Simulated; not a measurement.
**C_N in GaN (P6_3mc), charge 0**

One charge state (0) of a substitutional impurity in GaN (P6_3mc), run in a cell of 72 host atoms with 1 N taken out and 1 C put in.

Main program and level: unnamed code; plane-wave PAW DFT, r2SCAN; relaxation and single points of a defect supercell.

**1. Set-up**

The cell holds 72 atoms: 36 Ga, 35 N and 1 C. Cell: a = 9.550 Å, b = 9.550 Å, c = 10.368 Å, α = 90.0°, β = 90.0°, γ = 120.0°. It derives from GaN (space group P6_3mc). Nearest the centre at fractional (0.556, 0.444, 0.438): C35 at 0.00 Å, Ga26 at 1.95 Å, Ga58 at 1.95 Å, Ga34 at 1.95 Å, Ga33 at 1.95 Å, N28 at 3.18 Å, N32 at 3.18 Å, N60 at 3.18 Å.

Structure file:

```xyz
72
Lattice="9.5498 0.0000 0.0000 -4.7749 8.2704 0.0000 0.0000 0.0000 10.3677" Properties=species:S:1:pos:R:3 pbc="T T T"
Ga    1.5916    0.9189    2.5873
Ga    0.0000    1.8379    5.1792
N     1.5916    0.9189    4.5405
N     0.0000    1.8379    1.9486
Ga    1.5916    0.9189    7.7711
Ga    0.0000    1.8379   10.3630
N     1.5916    0.9189    9.7243
N     0.0000    1.8379    7.1324
Ga    0.0000    3.6757    2.5873
Ga   -1.5916    4.5947    5.1792
N     0.0000    3.6757    4.5405
N    -1.5916    4.5947    1.9486
Ga    0.0000    3.6757    7.7711
Ga   -1.5916    4.5947   10.3630
N     0.0000    3.6757    9.7243
N    -1.5916    4.5947    7.1324
Ga   -1.5916    6.4325    2.5873
Ga   -3.1833    7.3515    5.1792
N    -1.5916    6.4325    4.5405
N    -3.1833    7.3515    1.9486
Ga   -1.5916    6.4325    7.7711
Ga   -3.1833    7.3515   10.3630
N    -1.5916    6.4325    9.7243
N    -3.1833    7.3515    7.1324
Ga    4.7749    0.9189    2.5873
Ga    3.1833    1.8379    5.1792
N     4.7749    0.9189    4.5405
N     3.1833    1.8379    1.9486
Ga    4.7749    0.9189    7.7711
Ga    3.1833    1.8379   10.3630
N     4.7749    0.9189    9.7243
N     3.1833    1.8379    7.1324
Ga    3.1833    3.6757    2.5873
Ga    1.5916    4.5947    5.1792
C     3.1833    3.6757    4.5405
N     1.5916    4.5947    1.9486
Ga    3.1833    3.6757    7.7711
Ga    1.5916    4.5947   10.3630
N     3.1833    3.6757    9.7243
N     1.5916    4.5947    7.1324
Ga    1.5916    6.4325    2.5873
Ga    0.0000    7.3515    5.1792
N     1.5916    6.4325    4.5405
N     0.0000    7.3515    1.9486
Ga    1.5916    6.4325    7.7711
Ga    0.0000    7.3515   10.3630
N     1.5916    6.4325    9.7243
N     0.0000    7.3515    7.1324
Ga    7.9582    0.9189    2.5873
Ga    6.3665    1.8379    5.1792
N     7.9582    0.9189    4.5405
N     6.3665    1.8379    1.9486
Ga    7.9582    0.9189    7.7711
Ga    6.3665    1.8379   10.3630
N     7.9582    0.9189    9.7243
N     6.3665    1.8379    7.1324
Ga    6.3665    3.6757    2.5873
Ga    4.7749    4.5947    5.1792
N     6.3665    3.6757    4.5405
N     4.7749    4.5947    1.9486
Ga    6.3665    3.6757    7.7711
Ga    4.7749    4.5947   10.3630
N     6.3665    3.6757    9.7243
N     4.7749    4.5947    7.1324
Ga    4.7749    6.4325    2.5873
Ga    3.1833    7.3515    5.1792
N     4.7749    6.4325    4.5405
N     3.1833    7.3515    1.9486
Ga    4.7749    6.4325    7.7711
Ga    3.1833    7.3515   10.3630
N     4.7749    6.4325    9.7243
N     3.1833    7.3515    7.1324
```

Known beforehand: the electronic dielectric constant, (5.83, 5.83, 6.02), and the static one, (10.10, 10.10, 11.19), computed on the host (DFPT, PBEsol, on the r2SCAN cell), and a cell off the functional's own equilibrium shifts the ionic part.

The cell's shortest repeat is 9.5 Å.

Spin is on, and the cell's moment is fixed at 1 μB.

**2. Relaxation, r2SCAN**

Each atom starts 0.05 Å or so off its site in a random direction: a symmetric start keeps its symmetry, and would miss off-centre moves and Jahn–Teller distortions. Forces are taken at one point at (¼, ¼, ¼). The electron count is odd, so at least one spin is unpaired; this run locks the moment at 1 μB.

q0_M1.relax/input.yaml

```yaml
crystal:
  lattice:
    - [9.54981763, 0.0, 0.0]
    - [-4.77490882, 8.27038467, 0.0]
    - [0.0, 0.0, 10.36766323]
  atoms:
    - { symbol: Ga, position: [0.22222222, 0.11111111, 0.24955312] }
    - { symbol: Ga, position: [0.11111111, 0.22222222, 0.49955312] }
    - { symbol: "N", position: [0.22222222, 0.11111111, 0.43794688] }
    - { symbol: "N", position: [0.11111111, 0.22222222, 0.18794688] }
    - { symbol: Ga, position: [0.22222222, 0.11111111, 0.74955312] }
    - { symbol: Ga, position: [0.11111111, 0.22222222, 0.99955312] }
    - { symbol: "N", position: [0.22222222, 0.11111111, 0.93794688] }
    - { symbol: "N", position: [0.11111111, 0.22222222, 0.68794688] }
    - { symbol: Ga, position: [0.22222222, 0.44444444, 0.24955312] }
    - { symbol: Ga, position: [0.11111111, 0.55555556, 0.49955312] }
    - { symbol: "N", position: [0.22222222, 0.44444444, 0.43794688] }
    - { symbol: "N", position: [0.11111111, 0.55555556, 0.18794688] }
    - { symbol: Ga, position: [0.22222222, 0.44444444, 0.74955312] }
    - { symbol: Ga, position: [0.11111111, 0.55555556, 0.99955312] }
    - { symbol: "N", position: [0.22222222, 0.44444444, 0.93794688] }
    - { symbol: "N", position: [0.11111111, 0.55555556, 0.68794688] }
    - { symbol: Ga, position: [0.22222222, 0.77777778, 0.24955312] }
    - { symbol: Ga, position: [0.11111111, 0.88888889, 0.49955312] }
    - { symbol: "N", position: [0.22222222, 0.77777778, 0.43794688] }
    - { symbol: "N", position: [0.11111111, 0.88888889, 0.18794688] }
    - { symbol: Ga, position: [0.22222222, 0.77777778, 0.74955312] }
    - { symbol: Ga, position: [0.11111111, 0.88888889, 0.99955312] }
    - { symbol: "N", position: [0.22222222, 0.77777778, 0.93794688] }
    - { symbol: "N", position: [0.11111111, 0.88888889, 0.68794688] }
    - { symbol: Ga, position: [0.55555556, 0.11111111, 0.24955312] }
    - { symbol: Ga, position: [0.44444444, 0.22222222, 0.49955312] }
    - { symbol: "N", position: [0.55555556, 0.11111111, 0.43794688] }
    - { symbol: "N", position: [0.44444444, 0.22222222, 0.18794688] }
    - { symbol: Ga, position: [0.55555556, 0.11111111, 0.74955312] }
    - { symbol: Ga, position: [0.44444444, 0.22222222, 0.99955312] }
    - { symbol: "N", position: [0.55555556, 0.11111111, 0.93794688] }
    - { symbol: "N", position: [0.44444444, 0.22222222, 0.68794688] }
    - { symbol: Ga, position: [0.55555556, 0.44444444, 0.24955312] }
    - { symbol: Ga, position: [0.44444444, 0.55555556, 0.49955312] }
    - { symbol: C, position: [0.55555556, 0.44444444, 0.43794688] }
    - { symbol: "N", position: [0.44444444, 0.55555556, 0.18794688] }
    - { symbol: Ga, position: [0.55555556, 0.44444444, 0.74955312] }
    - { symbol: Ga, position: [0.44444444, 0.55555556, 0.99955312] }
    - { symbol: "N", position: [0.55555556, 0.44444444, 0.93794688] }
    - { symbol: "N", position: [0.44444444, 0.55555556, 0.68794688] }
    - { symbol: Ga, position: [0.55555556, 0.77777778, 0.24955312] }
    - { symbol: Ga, position: [0.44444444, 0.88888889, 0.49955312] }
    - { symbol: "N", position: [0.55555556, 0.77777778, 0.43794688] }
    - { symbol: "N", position: [0.44444444, 0.88888889, 0.18794688] }
    - { symbol: Ga, position: [0.55555556, 0.77777778, 0.74955312] }
    - { symbol: Ga, position: [0.44444444, 0.88888889, 0.99955312] }
    - { symbol: "N", position: [0.55555556, 0.77777778, 0.93794688] }
    - { symbol: "N", position: [0.44444444, 0.88888889, 0.68794688] }
    - { symbol: Ga, position: [0.88888889, 0.11111111, 0.24955312] }
    - { symbol: Ga, position: [0.77777778, 0.22222222, 0.49955312] }
    - { symbol: "N", position: [0.88888889, 0.11111111, 0.43794688] }
    - { symbol: "N", position: [0.77777778, 0.22222222, 0.18794688] }
    - { symbol: Ga, position: [0.88888889, 0.11111111, 0.74955312] }
    - { symbol: Ga, position: [0.77777778, 0.22222222, 0.99955312] }
    - { symbol: "N", position: [0.88888889, 0.11111111, 0.93794688] }
    - { symbol: "N", position: [0.77777778, 0.22222222, 0.68794688] }
    - { symbol: Ga, position: [0.88888889, 0.44444444, 0.24955312] }
    - { symbol: Ga, position: [0.77777778, 0.55555556, 0.49955312] }
    - { symbol: "N", position: [0.88888889, 0.44444444, 0.43794688] }
    - { symbol: "N", position: [0.77777778, 0.55555556, 0.18794688] }
    - { symbol: Ga, position: [0.88888889, 0.44444444, 0.74955312] }
    - { symbol: Ga, position: [0.77777778, 0.55555556, 0.99955312] }
    - { symbol: "N", position: [0.88888889, 0.44444444, 0.93794688] }
    - { symbol: "N", position: [0.77777778, 0.55555556, 0.68794688] }
    - { symbol: Ga, position: [0.88888889, 0.77777778, 0.24955312] }
    - { symbol: Ga, position: [0.77777778, 0.88888889, 0.49955312] }
    - { symbol: "N", position: [0.88888889, 0.77777778, 0.43794688] }
    - { symbol: "N", position: [0.77777778, 0.88888889, 0.18794688] }
    - { symbol: Ga, position: [0.88888889, 0.77777778, 0.74955312] }
    - { symbol: Ga, position: [0.77777778, 0.88888889, 0.99955312] }
    - { symbol: "N", position: [0.88888889, 0.77777778, 0.93794688] }
    - { symbol: "N", position: [0.77777778, 0.88888889, 0.68794688] }
  host:
    repeats: [3, 3, 2]
    atoms:
      - { symbol: Ga, position: [0.66666667, 0.33333333, 0.49910624] }
      - { symbol: Ga, position: [0.33333333, 0.66666667, 0.99910624] }
      - { symbol: "N", position: [0.66666667, 0.33333333, 0.87589376] }
      - { symbol: "N", position: [0.33333333, 0.66666667, 0.37589376] }
basis:
  ecutwfc: 500
  xc_grid: 2
hamiltonian:
  xc: r2scan
  pseudopotentials: { kind: paw, paw: { folder: soft_1 } }
kpoints:
  mp_grid: { grid: [1, 1, 1], shift: [0.25, 0.25, 0.25] }
magnetization:
  spin_polarized: true
  initial_magnetization: 1
  spin_locking: { lock_magnetization: hard }
scf:
  occupations: { method: fixed }
  max_iter: 80
output:
  forces: true
  charged_corrections:
    epsilon: [5.83, 5.83, 6.02]
    static_epsilon: [10.1, 10.1, 11.19]
    defect_position: [0.555556, 0.444444, 0.437947]
relax:
  f_tol: 0.02
  max_steps: 80
  random_displacement: { amplitude: 0.05, seed: 9638 }
checkpoint:
  write: "../q0_M1.relax.run"
  compress: false
  write_wavefunctions: true
  write_every: 100000
```

Command:

```
$ dft run input.yaml --threads 4 --pin off --max-ram 15073MiB --backend cpu --events-out ev --progress --plain --runs-dir out
```

Numbers of over 12 decimals in the logs are rounded to 6 here.

The program printed:

```text
[... repeated set-up lines and file paths are left out, and long positions are rounded to six places ...]
Warning: This run holds its total moment fixed (magnetization.spin_locking.lock_magnetization: hard) and mixes its density by anderson or broyden (scf.mixing.algorithm, typed or taken by auto). [...]
Engine: dft, aarch64-unknown-linux-gnu
Pseudopotentials: kind: paw
Pseudopotential: Ga, paw, valence charge 13, recommended cutoff 500 eV (meta_gga), soft_1/Ga.paw
Pseudopotential: N, paw, valence charge 5, recommended cutoff 500 eV (meta_gga), soft_1/N.paw
Pseudopotential: C, paw, valence charge 4, recommended cutoff 500 eV (meta_gga), soft_1/C.paw
Functional definition: r2SCAN
  parameter k0 = 0.174
  parameter k1 = 0.065
  parameter a1 = 4.9479
  exchange = r2scan_x(k0 = k0, k1 = k1, a1 = a1)
  correlation = r2scan_c
Crystal: 72 atoms, lattice volume = 818.845 Å³
Basis set: ecut = 500 eV, 20899 PW (Γ), exchange–correlation on 144×144×160 points (8 copies of the dense FFT grid, shifted against one another)
Bands: 396, of which v1, the nominal top of the filled ones, is band 324 counted from 1 (323 counted from 0)
Symmetry: 1 space group operations
k-points: 1
Non-local potential: Ga, projectors of the file, l = 0: 2, l = 1: 2, l = 2: 3, l = 3: 1
Non-local potential: N, projectors of the file, l = 0: 2, l = 1: 2, l = 2: 1
Non-local potential: C, projectors of the file, l = 0: 2, l = 1: 2, l = 2: 1
PAW form: soft (Blöchl's): semilocal exchange-correlation on the pseudo side does not see the compensation charge
PAW frozen core: Ga, regenerated for the run's functional (the file was generated under x = pbe(κ = 0.804, μ = 0.219515), c = pbe(β = 0.066725))
PAW frozen core: N, regenerated for the run's functional (the file was generated under x = pbe(κ = 0.804, μ = 0.219515), c = pbe(β = 0.066725))
PAW frozen core: C, regenerated for the run's functional (the file was generated under x = pbe(κ = 0.804, μ = 0.219515), c = pbe(β = 0.066725))
PAW one-centre angular grid: Ga, 590 points (default); XC on 160 Gauss nodes
PAW one-centre angular grid: N, 302 points (default); XC on 160 Gauss nodes
PAW one-centre angular grid: C, 302 points (default); XC on 219 of its mesh's 2255 points in the sphere
Initial density: superposition of atomic densities (chi_scale 0.1, normalization cell, long waves kept (reshape's long-wave potential 0.21 eV rms))
Starting moments: Σ|m| = 1 μB on 72 of 72 sites
Initial wavefunctions: pseudopotential atomic-orbital guess
Functional: x = r2scan, c = r2scan; τ floored in thin density (d = 2e-4 eV/Å³)
SCF iter   1: F=—  HF=-150231.554323 eV  |F-HF|=—  |Δ(HF+E_count)|=         —  Δρ=5.79e-2 (↑5.75e-2 ↓5.79e-2)  dr2=9.68e1  dr2_τ=2.57e0  dr2_m=2.78e-2  M=1.000 μB ∫|m|=1.031 μB  β_m=1.20  ethr=3.10e-3  ⟨swp⟩=4.0  Hψ=2090  notcnv=0  defer=136
preconditioner: auto → Resta (q_TF=auto, 2.623 Å⁻¹)  ε∞=4.4  [insulator: Δε(μ)=0.019 eV  Ē_g=17.801 eV  n_scr=236 (ndim 8)  ℏωp=33.0 eV  f_vac=0.000  ε∞_Penn≈4.4]
spin=Collinear: Resta preconditioning applied to the charge; magnetization (m = ρ↑ − ρ↓) channel mixes plain (no charge-response kernel on spin).
SCF iter   2: F=—  HF=-150215.741398 eV  |F-HF|=—  |Δ(HF+E_count)|=    1.58e1  Δρ=3.70e-2 (↑3.70e-2 ↓3.65e-2)  dr2=3.50e1  dr2_τ=1.31e-1  dr2_m=1.23e-2  M=1.000 μB ∫|m|=1.226 μB  β_m=1.20  ethr=3.10e-3  ⟨swp⟩=2.0  Hψ=1475  notcnv=0  defer=137  κ⁻¹=1.0e0(r=1)
SCF iter   3: F=—  HF=-150212.805867 eV  |F-HF|=—  |Δ(HF+E_count)|=    2.94e0  Δρ=1.73e-2 (↑1.63e-2 ↓1.73e-2)  dr2=5.17e0  dr2_τ=3.31e-2  dr2_m=4.30e-2  M=1.000 μB ∫|m|=1.300 μB  β_m=1.20  ethr=3.10e-3  ⟨swp⟩=2.5  Hψ=1312  notcnv=0  defer=138  κ⁻¹=8.1e-2(r=2)
SCF iter   4: F=—  HF=-150212.885615 eV  |F-HF|=—  |Δ(HF+E_count)|=   7.97e-2  Δρ=1.06e-2 (↑1.06e-2 ↓1.04e-2)  dr2=2.19e0  dr2_τ=1.65e-2  dr2_m=1.80e-3  M=1.000 μB ∫|m|=1.215 μB  β_m=1.20  ethr=7.99e-4  ⟨swp⟩=2.0  Hψ=1091  notcnv=0  defer=138  κ⁻¹=1.1e-2(r=3)
SCF iter   5: F=—  HF=-150212.786822 eV  |F-HF|=—  |Δ(HF+E_count)|=   9.88e-2  Δρ=2.63e-3 (↑2.58e-3 ↓2.63e-3)  dr2=1.81e-1  dr2_τ=2.89e-3  dr2_m=6.41e-3  M=1.000 μB ∫|m|=1.193 μB  β_m=1.20  ethr=3.39e-4  ⟨swp⟩=2.0  Hψ=1242  notcnv=0  defer=140  κ⁻¹=2.4e-3(r=4)
SCF iter   6: F=—  HF=-150212.822965 eV  |F-HF|=—  |Δ(HF+E_count)|=   3.61e-2  Δρ=2.08e-3 (↑1.80e-3 ↓2.08e-3)  dr2=7.79e-2  dr2_τ=4.95e-4  dr2_m=9.57e-4  M=1.000 μB ∫|m|=1.179 μB  β_m=1.20  ethr=2.80e-5  ⟨swp⟩=2.5  Hψ=1446  notcnv=0  defer=141  κ⁻¹=5.1e-4(r=5)
SCF iter   7: F=—  HF=-150212.850461 eV  |F-HF|=—  |Δ(HF+E_count)|=   2.75e-2  Δρ=1.17e-3 (↑1.17e-3 ↓1.10e-3)  dr2=2.10e-2  dr2_τ=1.36e-4  dr2_m=4.61e-4  M=1.000 μB ∫|m|=1.184 μB  β_m=1.20  ethr=1.20e-5  ⟨swp⟩=2.5  Hψ=1242  notcnv=0  defer=141  κ⁻¹=1.9e-4(r=6)
SCF iter   8: F=—  HF=-150212.859857 eV  |F-HF|=—  |Δ(HF+E_count)|=   9.40e-3  Δρ=7.44e-4 (↑6.63e-4 ↓7.44e-4)  dr2=9.44e-3  dr2_τ=4.26e-5  dr2_m=1.19e-4  M=1.000 μB ∫|m|=1.185 μB  β_m=1.20  ethr=3.25e-6  ⟨swp⟩=2.0  Hψ=1241  notcnv=0  defer=141  κ⁻¹=3.9e-5(r=7)
SCF iter   9: F=—  HF=-150212.861564 eV  |F-HF|=—  |Δ(HF+E_count)|=   1.71e-3  Δρ=2.55e-4 (↑2.55e-4 ↓2.37e-4)  dr2=1.20e-3  dr2_τ=9.83e-6  dr2_m=5.40e-5  M=1.000 μB ∫|m|=1.182 μB  β_m=1.20  ethr=1.46e-6  ⟨swp⟩=2.0  Hψ=1245  notcnv=0  defer=141  κ⁻¹=1.6e-5(r=8)
[...]
relax step   4: F+E_penalty+E_count = -150214.66419695 eV  Δ(F+E_penalty+E_count) = -2.844e-1 eV  max|allowed force component| = 1.736e-1 eV/Å  Δτ_max = 0.1949 Å  (8 SCF iters, dr2 threshold 1.00e-4 eV, accepted)
relax step   5: F+E_penalty+E_count = -150214.67198076 eV  Δ(F+E_penalty+E_count) = -7.784e-3 eV  max|allowed force component| = 4.423e-2 eV/Å  Δτ_max = 0.0122 Å  (9 SCF iters, dr2 threshold 1.88e-6 eV, accepted)
relax step   6: F+E_penalty+E_count = -150214.67250828 eV  Δ(F+E_penalty+E_count) = -5.275e-4 eV  max|allowed force component| = 2.307e-2 eV/Å  Δτ_max = 0.0029 Å  (8 SCF iters, accepted)
relax step   7: F+E_penalty+E_count = -150214.67250921 eV  Δ(F+E_penalty+E_count) = -9.250e-7 eV  max|allowed force component| = 3.802e-2 eV/Å  Δτ_max = 0.0053 Å  (8 SCF iters, accepted)
[...]
relax step   8: F+E_penalty+E_count = -150214.67261317 eV  Δ(F+E_penalty+E_count) = -1.040e-4 eV  max|allowed force component| = 6.211e-3 eV/Å  Δτ_max = 0.0030 Å  (7 SCF iters, accepted)
NSCF: frozen V_eff on 1 k-points
the band table was solved once a step of the walk had ended and its energy, with any forces and stress, was formed, with the checks that follow a solve (2967 applications of the Hamiltonian). They found nothing against the state; [...]
iter 1 solved again at ethr=8.63e-12 eV; its pass at ethr=3.10e-3 eV (dr2=5.58e-8 eV) is discarded
SCF iter   1: F=—  HF=-150214.672613 eV  |F-HF|=—  |Δ(HF+E_count)|=         —  Δρ=1.54e-6 (↑1.48e-6 ↓1.54e-6)  dr2=5.58e-8  dr2_τ=2.16e-10  dr2_m=5.96e-10  M=1.000 μB ∫|m|=1.181 μB  β_m=1.20  ethr=8.63e-12  ⟨swp⟩=1.0  Hψ=2202  notcnv=0
SCF iter   2: F=-150214.672613 eV  HF=-150214.672613 eV  |F-HF|=1.40e-9  |Δ(HF+E_count)|=   2.79e-9  Δρ=1.19e-6 (↑1.12e-6 ↓1.19e-6)  dr2=3.45e-8  dr2_τ=1.09e-10  dr2_m=7.03e-11  M=1.000 μB ∫|m|=1.181 μB  ethr=8.63e-12  ⟨swp⟩=3.0  Hψ=1556  notcnv=0
SCF 9 converged in 2 iterations: F = -150214.672613 eV  dr2 = 3.45e-8
NSCF: frozen V_eff on 1 k-points
the band table was solved once a step of the walk had ended and its energy, with any forces and stress, was formed, with the checks that follow a solve (2240 applications of the Hamiltonian). They found nothing against the state; [...]
SCF converged after 2 iterations
Stability not checked: this state was not tested for a lower state beside it, because the mixer in use, unlike msr1, does not test its closes by its own steps (another_mixer; see scf.mixing.algorithm and scf.lower_state_search)
Magnetization: 1.0000 μB (324.0000 up, 323.0000 down)
Absolute magnetization: 1.1833 μB (∫|ρ↑−ρ↓|, with the PAW one-centre terms)
Spin contamination: 0.0056 ħ² per cell (⟨S²⟩ above its minimum at these occupations)
Per-site moments (μB) at R_I (Å): [(9.720797416123323e-5, 0.802100), (-0.000130907, 0.801489), (0.00465705, 0.794381), [... 69 left out ...]
Free energy (F): -150214.672613 eV
Harris-Foulkes:  -150214.672613 eV  (|F-HF|=1.40e-9)
Internal energy: -150214.672613 eV  (E = F + TS)
E sigma→0 (E₀):  -150214.672613 eV
Fermi energy:    9.339294 (↑ 9.266991, ↓ 9.339294) eV
--- Per-component energies (eV) ---
  E_band       = -541.511697
  E_kinetic    = 8614.949777
  E_local      = -50916.809731  (includes V_loc(G=0)·N_el)
  E_nonlocal   = -1922.641195
  E_hartree    = 32344.157961
  E_xc         = -4160.348070
  E_vxc        = -5023.796624  (∫ρ·V_xc dr)
  E_paw        = -77058.202214  (= ΣΔE_a)
  E_vpaw       = -16254.894424  (= ΣTr[D̂ρ^β])
  E_aug_tail   = 0.000861  (compensation charges beyond the density's cutoff)
  E_vtau       = 273.363495  (kinetic-family band-sum trace: ∫τ·v_τ [+ j·A + Jᵃ·Aᵃ] dr)
  E_ewald      = -57091.210107
  E_core_change = -24.569894  (= ΣΔE_core)
  E_smearing   = -0.000000  (= −TS)
  E_closure    = 0.000000  (closes the sum)
  Σ components = -150214.672613   (vs F -150214.672613, Δ=0.00e0)
--- Forces (eV/Å), atoms counted from 1 ---
  atom   1  Ga    -0.00025351     0.00062919    -0.00042786
  atom   2  Ga    -0.00166495     0.00061256    -0.00068682
  [... 23 atoms left out ...]
  atom  26  Ga    -0.00376533    -0.00374446    -0.00035244
  [... 1 atom left out ...]
  atom  28  N     -0.00083210    -0.00011718    -0.00007168
  [... 3 atoms left out ...]
  atom  32  N      0.00066739     0.00191371    -0.00298164
  atom  33  Ga     0.00380234    -0.00215151    -0.00219892
  atom  34  Ga     0.00629698    -0.00555423     0.00332818
  atom  35  C     -0.00188511     0.00379398    -0.00158408
  atom  36  N      0.00094182    -0.00063963     0.00210087
  [... 21 atoms left out ...]
  atom  58  Ga     0.00145786     0.00351584    -0.00148166
  [... 1 atom left out ...]
  atom  60  N     -0.00019814     0.00071988     0.00005083
  [... 3 atoms left out ...]
  atom  64  N     -0.00145944    -0.00168523    -0.00186368
  [... 8 atoms left out ...]
  max |Σ_I F_I| component: 3.24e-3 eV/Å
--- Band table (eV) ---
  k-point 0 ↑: bands = ["-7.1350", "-6.9415", "-6.9021", "-6.8435", [... 388 left out ...] "18.5736", "18.6170", "18.6857", "18.8538"]
  k-point 0 ↓: bands = ["-7.1202", "-6.9220", "-6.8905", "-6.8250", [... 388 left out ...] "18.6382", "18.6762", "18.7262", "18.8668"]
--- Relaxed structure (8 steps of the walk, 8 accepted, 0 SCFs on fresh bases) ---
  F+E_penalty+E_count = -150214.67261317 eV   max|allowed force component| = 6.211e-3 eV/Å
  atoms:
    - { symbol: Ga, position: [0.222774, 0.110597, 0.248247] }
    - { symbol: Ga, position: [0.109591, 0.221794, 0.498698] }
    [... 23 atoms left out ...]
    - { symbol: Ga, position: [0.437659, 0.220319, 0.499109] }
    [... 1 atom left out ...]
    - { symbol: N, position: [0.443481, 0.219169, 0.183624] }
    [... 3 atoms left out ...]
    - { symbol: N, position: [0.442941, 0.220485, 0.688178] }
    - { symbol: Ga, position: [0.558135, 0.441712, 0.246453] }
    - { symbol: Ga, position: [0.442729, 0.556734, 0.504379] }
    - { symbol: C, position: [0.556030, 0.443920, 0.434975] }
    - { symbol: N, position: [0.445271, 0.554669, 0.186113] }
    [... 21 atoms left out ...]
    - { symbol: Ga, position: [0.779454, 0.562047, 0.499047] }
    [... 1 atom left out ...]
    - { symbol: N, position: [0.780640, 0.556356, 0.183566] }
    [... 3 atoms left out ...]
    - { symbol: N, position: [0.779473, 0.557042, 0.688195] }
    [... 8 atoms left out ...]
```

It took 8.2 min on 4 threads of Arm Neoverse V2, shared host; peak memory 4.9 GiB; 33 min of CPU time.

[end of part 1 of 2]

[Logs are printed without paths, hosts, clocks, repeated set-up lines and the standing remarks that a program may print on its own settings, such as how far it seeks lower states.]

[Hosts, paths, dates, database ids (printed as entryN), source tags and the programs' standing remarks are cut or masked in the printed files.]

[A defect's name tells the site on which it was built; relaxed atoms can leave that site.]

[For some hosts the program warned that the k-mesh of the response run may be too coarse for force constants and the static dielectric constant; such warnings are not shown here.]
